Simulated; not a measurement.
**Polymorphs of MgTe told apart by optics**

Method, alike for all: unnamed code, LDA, independent particles, without spin-orbit coupling, line width 0.1 eV (Gaussian).

Structure 1:

It takes space group F-43m (No. 216, cubic). Conventional cell: a = 6.464 Å, b = 6.464 Å, c = 6.464 Å, α = 90.00°, β = 90.00°, γ = 90.00°. Te on site d has 4 Mg at 2.80 Å as nearest neighbours. Mg on site a is surrounded by 4 Te at 2.80 Å.

Structure 2:

It takes space group P6_3mc (No. 186, hexagonal). Conventional cell: a = 4.520 Å, b = 4.520 Å, c = 7.330 Å, α = 90.00°, β = 90.00°, γ = 120.00°. Te on site b has 4 Mg at 2.74 to 2.82 Å as nearest neighbours. Around Mg on site b lie 4 Te at 2.74 to 2.82 Å.

Spectrum A:

```json
{"E (eV)": "0.00", "Im ε": "0.00"}
{"E (eV)": "0.50", "Im ε": "0.00"}
{"E (eV)": "1.00", "Im ε": "0.00"}
{"E (eV)": "1.50", "Im ε": "0.00"}
{"E (eV)": "2.00", "Im ε": "0.00"}
{"E (eV)": "2.50", "Im ε": "0.23"}
{"E (eV)": "3.00", "Im ε": "0.94"}
{"E (eV)": "3.50", "Im ε": "2.40"}
{"E (eV)": "4.00", "Im ε": "8.65"}
{"E (eV)": "4.50", "Im ε": "20.71"}
{"E (eV)": "5.00", "Im ε": "9.11"}
{"E (eV)": "5.50", "Im ε": "9.48"}
{"E (eV)": "6.00", "Im ε": "8.41"}
{"E (eV)": "6.50", "Im ε": "7.45"}
{"E (eV)": "7.00", "Im ε": "4.57"}
{"E (eV)": "7.50", "Im ε": "3.25"}
{"E (eV)": "8.00", "Im ε": "2.49"}
{"E (eV)": "8.50", "Im ε": "1.79"}
{"E (eV)": "9.00", "Im ε": "1.36"}
{"E (eV)": "9.50", "Im ε": "1.02"}
{"E (eV)": "10.00", "Im ε": "0.79"}
```

Spectrum B:

| E (eV) | Im ε |
| --- | --- |
| 0.00 | 0.00 |
| 0.50 | 0.00 |
| 1.00 | 0.00 |
| 1.50 | 0.00 |
| 2.00 | 0.00 |
| 2.50 | 0.82 |
| 3.00 | 1.40 |
| 3.50 | 5.46 |
| 4.00 | 8.61 |
| 4.50 | 22.34 |
| 5.00 | 9.28 |
| 5.50 | 8.01 |
| 6.00 | 10.14 |
| 6.50 | 6.05 |
| 7.00 | 3.71 |
| 7.50 | 2.91 |
| 8.00 | 2.35 |
| 8.50 | 1.81 |
| 9.00 | 1.27 |
| 9.50 | 0.95 |
| 10.00 | 0.89 |

Task: Match each spectrum to its structure.

Result: B is structure 1 (F-43m, 33.8 Å³ an atom): least direct gap 2.18 eV, ε∞ = 6.34 along the first axis, strongest peak along the first axis at 4.50 eV. A is structure 2 (P6_3mc, 32.4 Å³ an atom): least direct gap 2.32 eV, ε∞ = 6.30 along the first axis, strongest peak along the first axis at 4.44 eV.

Wall times in the study that this comes from, which may hold more runs than are used here (MgTe, cutoff 420 eV), on shared hosts:

| run | level | atoms | k-mesh | dense mesh | hardware | wall time |
| --- | --- | --- | --- | --- | --- | --- |
| SCF and bands | PBE | 2 | 6×6×6 | – | 4 threads of Intel Xeon Platinum 8259CL at 2.50GHz (Skylake/Cascade Lake) | 1.5 s |
| SCF and optical response | LDA | 2 | 6×6×6 | 8×8×8 | 4 threads of Intel Xeon Platinum 8259CL at 2.50GHz (Skylake/Cascade Lake) | 8.7 s |
| SCF and bands | LDA | 4 | 6×6×4 | – | 4 threads of Intel Xeon at 2.50GHz (Skylake/Cascade Lake) | 9 s |
| SCF and optical response | LDA | 4 | 6×6×4 | 6×6×3 | 4 threads of Intel Xeon at 2.50GHz (Skylake/Cascade Lake) | 72 s |

[Logs are printed without paths, hosts, clocks, repeated set-up lines and the standing remarks that a program may print on its own settings, such as how far it seeks lower states.]
